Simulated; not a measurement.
# Charge state 0 of B_Be in LiBeBO3 (P-1), part 2 of 2

How does the lattice of LiBeBO3 (P-1) respond to B_Be at charge 0, and which states lie at the filling edge? The model is a cell of 96 host atoms with 1 Be taken out and 1 B put in.

Plane-wave PAW DFT, PBEsol; relaxation and single points of a defect supercell.

So far: Set-up; Relaxation, PBEsol.

## 3. Levels and charges at this geometry

Level of this step: plane-wave PAW DFT, PBEsol; single point of a neutral defect supercell on the structure relaxed with PBEsol; PAW set soft_1.

Defect states can disperse in a cell of this size, so the energy is taken again at a 2×2×2 shifted mesh, on the relaxed structure. This run also reports how far each state near the gap is spread, and the spin density at the nuclei.

The sampling is now a 2×2×2 shifted mesh.

The input, q0_M1.point/input.yaml:

```yaml
crystal:
  checkpoint: "../q0_M1.relax.run"
  host: checkpoint
basis:
  ecutwfc: 420
  xc_grid: 2
hamiltonian:
  xc: pbesol
  pseudopotentials: { kind: paw, paw: { folder: soft_1 }, xc_functional: pbe }
kpoints:
  mp_grid: { grid: [2, 2, 2], shift: [0.5, 0.5, 0.5] }
magnetization:
  spin_polarized: true
  initial_magnetization: 1
  spin_locking: { lock_magnetization: hard }
scf:
  occupations: { method: fermi_dirac, width: 0.01 }
  max_iter: 100
output:
  forces: true
  eigenvalues: true
  charged_corrections:
    epsilon: [[2.82, -0.01, -0.08], [-0.01, 2.88, -0.01], [-0.08, -0.01, 2.61]]
    static_epsilon: [[5.74, -0.09, 0.01], [-0.09, 5.74, 0.04], [0.01, 0.04, 6.81]]
    defect_position: [0.678543, 0.363654, 0.422026]
  eigenstates: { localisation: true }
  populations: true
  efg: {}
  band_densities: [{ bands: [v1, v1] }, { bands: [c1, c1] }]
  write_density: true
  write_potential: true
  volumetric_format: npy
checkpoint:
  read: "../q0_M1.relax.run"
  write: "../q0_M1.point.run"
  compress: false
  write_wavefunctions: false
  write_every: 100000
```

On the command line:

```
dft run input.yaml --threads 4 --pin off --max-ram 7536MiB --backend cpu --events-out ev --progress --plain --runs-dir out
```

Numbers of over 12 decimals in the logs are rounded to 6 here.

Log:

```text
[...]
crystal.checkpoint: the structure is that of <dir>, a `relax` run, at its step 8: its result, under pbesol at a charge of 0 e; 96 atoms read, 0 with a starting moment; crystal.structure_sha256 for this input is
[...]
Crystal: 96 atoms, lattice volume = 811.361 Å³
Basis set: ecut = 420 eV, 15875 PW (Γ), exchange–correlation on 128×128×160 points (8 copies of the dense FFT grid, shifted against one another)
Bands: 305, of which v1, the nominal top of the filled ones, is band 209 counted from 1 (208 counted from 0)
Symmetry: 1 space group operations
[...]
k-points: 4 of 8 (time reversal used)
[...]
Stability of the state it starts from, as read at its close in the collinear treatment: not read negative (Ritz values of 1 − χ₀K, real part plus size of imaginary part, from 1.0 to 1.3, by its mixing steps under no symmetry); [...]
Starting moments: Σ|m| = 1 μB on 96 of 96 sites; this step starts from the density that it was given
[...]
iter 1 solved again at ethr=3.72e-8 eV; its pass at ethr=3.10e-3 eV (dr2=1.55e-4 eV) is discarded
[...]
SCF iter   6: F=-34237.467533 eV  HF=-34237.467533 eV  |F-HF|=1.32e-9  |Δ(HF+E_count)|=   2.16e-9  Δρ=3.49e-7 (↑3.49e-7 ↓3.22e-7)  dr2=2.50e-9  dr2_m=1.53e-10  M=1.000 μB ∫|m|=1.036 μB  ethr=1.22e-11  ⟨swp⟩=7.0  Hψ=10710  notcnv=0
SCF 1 converged in 6 iterations: F = -34237.467533 eV  dr2 = 2.50e-9
[...]
SCF converged after 6 iterations
[...]
Magnetization: 1.0000 μB (209.0000 up, 208.0000 down)
Absolute magnetization: 1.0354 μB (∫|ρ↑−ρ↓|, with the PAW one-centre terms)
[...]
Per-site moments (μB) at R_I (Å): [(-0.000185525, 0.804531), (0.000188998, 0.764511), (-0.000119428, 0.648640), [... 93 left out ...]
Free energy (F): -34237.467533 eV
[...]
Internal energy: -34237.467533 eV  (E = F + TS)
E sigma→0 (E₀):  -34237.467533 eV
Fermi energy:    7.809886 (↑ 8.365870, ↓ 6.006934) eV
[...]
--- Forces (eV/Å), atoms counted from 1 ---
  atom   1  Li     0.00400187     0.00632057    -0.00155227
  atom   2  Li     0.00084130    -0.00785288     0.00210652
  [... 2 atoms left out ...]
  atom   5  B     -0.00257190     0.00233903     0.01139266
  [... 12 atoms left out ...]
  atom  18  B      0.00134170    -0.00583919     0.00514207
  [... 32 atoms left out ...]
  atom  51  B      0.00687410     0.01208465    -0.00468591
  [... 1 atom left out ...]
  atom  53  B     -0.01462439     0.01599760    -0.01053174
  [... 3 atoms left out ...]
  atom  57  O      0.00037840    -0.00912990    -0.00891064
  [... 1 atom left out ...]
  atom  59  O      0.02130520     0.00481900    -0.00704153
  [... 4 atoms left out ...]
  atom  64  Be     0.00122553    -0.00761649    -0.00187855
  [... 7 atoms left out ...]
  atom  72  O     -0.01368557     0.00115296     0.00027826
  [... 4 atoms left out ...]
  atom  77  B     -0.02031968     0.00269501     0.00636093
  [... 1 atom left out ...]
  atom  79  O      0.00097923    -0.02094183     0.00856943
  [... 17 atoms left out ...]
  max |Σ_I F_I| component: 4.98e-6 eV/Å
--- PAW observables at the nuclei: V_zz in 10²¹ V/m², potentials from the cell's mean, atoms counted from 1 ---
  [... 8 lines on atoms farther from the defect left out ...]
  atom   5  B  V_zz =    +2.352034   η = 0.5802   by run symmetry: allowed
            electrostatic potential = -320.171457 V   contact ρ = 482.076211 e/Å³   contact ρ_s (e/Å³): all electrons +0.000555, valence +0.000614
  [... 24 lines on atoms farther from the defect left out ...]
  atom  18  B  V_zz =    +2.525878   η = 0.5396   by run symmetry: allowed
[...]
atom  51  B  V_zz =    -0.751510   η = 0.6663   by run symmetry: allowed
[...]
atom  53  B  V_zz =    -0.717255   η = 0.5305   by run symmetry: allowed
[...]
atom  57  O  V_zz =   +10.625047   η = 0.2374   by run symmetry: allowed
[...]
atom  59  O  V_zz =    +9.196636   η = 0.5359   by run symmetry: allowed
[...]
atom  64  Be V_zz =    +0.545438   η = 0.8304   by run symmetry: allowed
[...]
atom  72  O  V_zz =    -8.976558   η = 0.6973   by run symmetry: allowed
[...]
atom  77  B  V_zz =    +2.496763   η = 0.2503   by run symmetry: allowed
[...]
atom  79  O  V_zz =   +10.099329   η = 0.1346   by run symmetry: allowed
[...]
--- Band table (eV; the first three rows and the last of 8) ---
[...]
[... further k-points left out ...]
--- Löwdin populations: 96 sites ---
  site symbol       q [e]    m [muB]
     0     Li      2.2362     0.0006
     1     Li      2.2364     0.0018
  [... 2 atoms left out ...]
     4      B      2.5010     0.0003
  [... 12 atoms left out ...]
    17      B      2.4752     0.0005
  [... 32 atoms left out ...]
    50      B      2.4617     0.0144
  [... 1 atom left out ...]
    52      B      2.6687     0.3741
  [... 3 atoms left out ...]
    56      O      6.5295     0.0273
  [... 1 atom left out ...]
    58      O      6.5709     0.0002
  [... 4 atoms left out ...]
    63     Be      0.3833     0.0004
  [... 7 atoms left out ...]
    71      O      6.6042     0.0015
  [... 4 atoms left out ...]
    76      B      2.4846     0.0005
  [... 1 atom left out ...]
    78      O      6.4576     0.0003
  [... 17 atoms left out ...]
  spilling = 0.013291 (of n_electrons = 417.000000)
--- Band densities, each state counted as filled ---
  window                                       electrons  max residual (eV)  cut levels
  bands: [v1, v1]                    1.000000 + 1.000000             3.6e-4           0
  bands: [c1, c1]                    1.000000 + 1.000000             1.1e-4           0
```

The job ended after 3.6 min (4 threads of Arm Neoverse V1, shared host; peak memory 4.9 GiB; 13 min of CPU time).

Under PBEsol at a 2×2×2 shifted mesh the largest force component on this structure is 0.02 eV/Å.

From eigenstates.tsv, first k-point; energies on the run's zero. The participation number counts the atoms that a state is spread over, of 96; bands count from 0.

```
spin  band  energy (eV)  occupation  participation  largest share on  share
down   202        3.196        1.00           35.9               O55   0.08
down   203        3.243        1.00           20.5               O55   0.16
down   204        3.307        1.00           20.6               O58   0.14
down   205        3.344        1.00           20.4               O80   0.09
down   206        3.456        1.00            4.9                O8   0.43
down   207        3.542        1.00            6.2               O10   0.29
down   208        8.464        0.00            6.8               B53   0.28
down   209        9.580        0.00           29.8               B77   0.09
down   210        9.822        0.00           53.6               B18   0.06
down   211        9.994        0.00           26.0                B5   0.12
down   212       10.072        0.00           36.3               B77   0.08
  up   203        3.220        1.00           29.7               O55   0.08
  up   204        3.282        1.00           21.5               O58   0.10
  up   205        3.330        1.00           22.8               O80   0.07
  up   206        3.372        1.00            9.8                O8   0.28
  up   207        3.508        1.00            6.4               O10   0.28
  up   208        7.137        1.00            6.6               B53   0.29
  up   209        9.572        0.00           30.6               B18   0.09
  up   210        9.803        0.00           52.6               B18   0.06
  up   211        9.986        0.00           24.7                B5   0.13
  up   212       10.069        0.00           35.5               B77   0.09
  up   213       10.110        0.00           27.2               B18   0.12
```

Under PBEsol at the first k-point of a 2×2×2 shifted mesh, the highest filled state is spin up, spread over 7 of 96 atoms, and the lowest empty one, 1.33 eV above it, is spin down, spread over 7 of 96 atoms.

Löwdin populations of the atoms near the centre, and their excess over far atoms of the same element, which can also hold differences between inequivalent host sites (the log counts sites from 0):

| atom | distance from the centre (Å) | electrons | excess |
| --- | --- | --- | --- |
| B51 | 0.09 | 2.462 | -0.048 |
| O79 | 1.39 | 6.458 | -0.382 |
| O57 | 1.52 | 6.529 | -0.310 |
| O59 | 1.53 | 6.571 | -0.269 |
| O72 | 1.57 | 6.604 | -0.235 |
| Be64 | 2.34 | 0.383 | -0.019 |
| B77 | 2.59 | 2.485 | -0.025 |
| B18 | 2.60 | 2.475 | -0.035 |

The largest moments in the atoms' spheres: B53 0.08, B6 0.05, O55 0.04, O8 0.04, O60 0.03, O11 0.03 μB.

Contact couplings A = (2/3) μ0 ge μB gN μN ρs / (2S h), for each element's most abundant magnetic isotope:

| atom | isotope | distance from the centre (Å) | contact spin density (e/Å³) | A (MHz) |
| --- | --- | --- | --- | --- |
| B53 | 11B | 2.81 | 0.782 | 166.3 |
| O57 | 17O | 1.52 | 0.852 | -76.6 |
| B6 | 11B | 4.61 | 0.316 | 67.1 |
| O11 | 17O | 3.73 | 0.552 | -49.6 |
| O60 | 17O | 4.52 | 0.543 | -48.8 |
| O10 | 17O | 5.61 | 0.431 | -38.7 |
| O8 | 17O | 4.92 | 0.294 | -26.4 |
| O55 | 17O | 3.28 | 0.293 | -26.4 |
| B51 | 11B | 0.09 | 0.0954 | 20.3 |
| Be16 | 9Be | 4.32 | 0.0436 | -4.1 |

Spin density in the bc plane at fractional x = 0.679, through the centre, with atoms of Li and B and O and Be within 0.45 Å of it.

Ten even steps from '_' (0.00 e/Å³) to '@' (0.12 e/Å³), each cell a mean:
```
____________________________________________________
____________________________________________________
____________________________________________________
____________________________________________________
____________________________________________________
____________________________________________________
____________________________________________________
____________________________________________________
____________________________________________________
____________________________________________________
____________________________________________________
____________________________________________________
____________________________________________________
--::______________________________________________..
--++________________________________________________
--@@==______________________________________________
__::..______________________________________________
____________________________________________________
____________________________________________________
____________________________________________________
____________________________________________________
____________::::____________________________________
______________..____________________________________
______________....__________________________________
```
Columns run along b (9.3 Å), rows up along c (11.7 Å). Atoms in or near the plane, at fractional coordinates: Li at (0.44, 0.16), B at (0.36, 0.42), O at (0.05, 0.37), O at (0.29, 0.08), Li at (0.44, 0.67), Be at (0.36, 0.92), O at (0.05, 0.88), O at (0.29, 0.57), Li at (0.94, 0.17), Be at (0.86, 0.42), O at (0.53, 0.39), O at (0.79, 0.08), Li at (0.93, 0.67), Be at (0.86, 0.92) and more.

Electrostatic potential energy in the bc plane at fractional x = 0.679, through the centre, with atoms of Li and B and O and Be within 0.45 Å of it. With pseudopotentials it is smooth inside the atoms' cores, unlike the true potential.

Ten even steps from '0' (-33 eV) to '9' (10 eV), each cell a mean:
```
99999987436899999998743689
44899996201563489999720157
00179998622540017999862245
30169999887884116999988788
98899999999999889999999999
99999999999999999999999999
99999999987899999999998789
99999999863479999999986447
99999999985468999987898546
99999734798889999961169888
99999710389999999983038999
99999974479999999998778999
99999986236899999998744689
56999985000521489999710157
00389997400410038999852144
20169999877773148999987788
97789999999999899999999999
99999999999999999999999999
99999999987899999999998789
99999999864479999999996447
89999878985368999987898546
99999612698789999961169988
99999820389999999983038999
99999986689999999998668999
```
Columns run along b (9.3 Å; values clipped at the 3rd and 97th percentile), rows up along c (11.7 Å). Atoms in or near the plane, at fractional coordinates: Li at (0.44, 0.16), B at (0.36, 0.42), O at (0.05, 0.37), O at (0.29, 0.08), Li at (0.44, 0.67), Be at (0.36, 0.92), O at (0.05, 0.88), O at (0.29, 0.57), Li at (0.94, 0.17), Be at (0.86, 0.42), O at (0.53, 0.39), O at (0.79, 0.08), Li at (0.93, 0.67), Be at (0.86, 0.92) and more.

Valence density in the bc plane at fractional x = 0.679, through the centre, with atoms of Li and B and O and Be within 0.45 Å of it. It is the smooth field of the valence electrons, not physical close to the nuclei.

Ten steps, logarithmic in the rise over the least value, from '_' (0.0 e/Å³) to '@' (7.0 e/Å³), each cell a mean:
```
--::..____..::------::::------..______..::----::::--
####++--......::::..::==**####++--......::::..::==++
@@@@%%++--::::----::::==##@@@@%%++--::::----::::==**
##@@%%**--::--====--::::==##%%%%**--::--====--::::==
--++++==::..::------::....--==++==::..::----::......
__........____..::::..______........____........____
__________________..::..____________________..::..__
..________....____::****--..______..::::..__::**++::
........::--==--::..==++--........--==++==--::==++--
........--++####++--..__..........--**%%%%**--......
______..::++##%%##==::____________::++##%%##==::____
________..--++****++::....__________::==++++==::..__
::::..____..--==++====--==--::..____..::------::::::
****==::....::======++**##%%##==::....::::::..::==++
@@@@%%++::::--==++====**%%@@@@##==::::--==--::::==**
%%@@%%**--::--======----++##%%##==::::--====--::--++
==++++==--..::------::..::--====::....::----::....::
....::::..____........________..________......______
__________________......____________________..::..__
..______..::::....::**++::..______..::::....::****--
........--==++==--::++**==........--==++++--::==**--
........--**%%%%**--..............--**%%%%**--......
________::++##%%##++::____________::++##%%##++::____
________..::==****==::..____________::==++++==::..__
```
Columns run along b (9.3 Å), rows up along c (11.7 Å). Atoms in or near the plane, at fractional coordinates: Li at (0.44, 0.16), B at (0.36, 0.42), O at (0.05, 0.37), O at (0.29, 0.08), Li at (0.44, 0.67), Be at (0.36, 0.92), O at (0.05, 0.88), O at (0.29, 0.57), Li at (0.94, 0.17), Be at (0.86, 0.42), O at (0.53, 0.39), O at (0.79, 0.08), Li at (0.93, 0.67), Be at (0.86, 0.92) and more.

From the caveats of place-levels on the PBEsol run of this state at a 2×2×2 shifted mesh, each cut to its opening words:

- charge 0 (1 μB): the far atoms show a dipole or second moment of the defect's charge, for which the correction takes or leaves out 0.151 eV: further moments aren't read, and [...]
- charge 0 (1 μB): its displacements don't fall off away from the defect: farther atoms stand 0.039 Å off the host's places

## 4. What came out

- charge: 0
- total moment: 1.00 μB, locked in the input
- energy gained in the first finished relaxation of this state as set up: 4.72 eV, from the randomly displaced start
- largest displacement from the ideal sites: 0.36 Å
- neighbours of B51: O 1.44, O 1.46, O 1.54, O 1.55, Be 2.34, B 2.56 Å
- move of B51 off its site: 0.09 Å
- highest filled state at the first k-point: spin up, spread over 7 of 96 atoms
- lowest empty state at the first k-point: 1.33 eV above it, spin down, spread over 7 of 96 atoms
- largest contact hyperfine coupling: 166 MHz (11B, B53)

At charge 0 the cell relaxes by 4.72 eV from its start (a figure that depends in part on that start) in its first finished relaxation; after the last one (PBEsol) atoms stand up to 0.36 Å from the ideal sites; at the first k-point the highest filled state is spread over 7 of 96 atoms and the lowest empty one lies 1.33 eV above it. place-levels (PBEsol) holds charge 0 at 1 μB, and puts (+1/0) at 4.87 eV above the valence top, with a gap of 6.14 eV. The energy fell by 4.722 eV from the randomly displaced start; against the sites as typed, B6 ends farthest off, by 0.36 Å, once the mean shift is taken out. Limits: PBEsol makes the gap too small and tends to spread out bound carriers.

[Logs are printed without paths, hosts, clocks, repeated set-up lines and the standing remarks that a program may print on its own settings, such as how far it seeks lower states.]

[Hosts, paths, dates, database ids (printed as entryN), source tags and the programs' standing remarks are cut or masked in the printed files.]

[A defect's name tells the site on which it was built; relaxed atoms can leave that site.]

[For some hosts the program warned that the k-mesh of the response run may be too coarse for force constants and the static dielectric constant; such warnings are not shown here.]
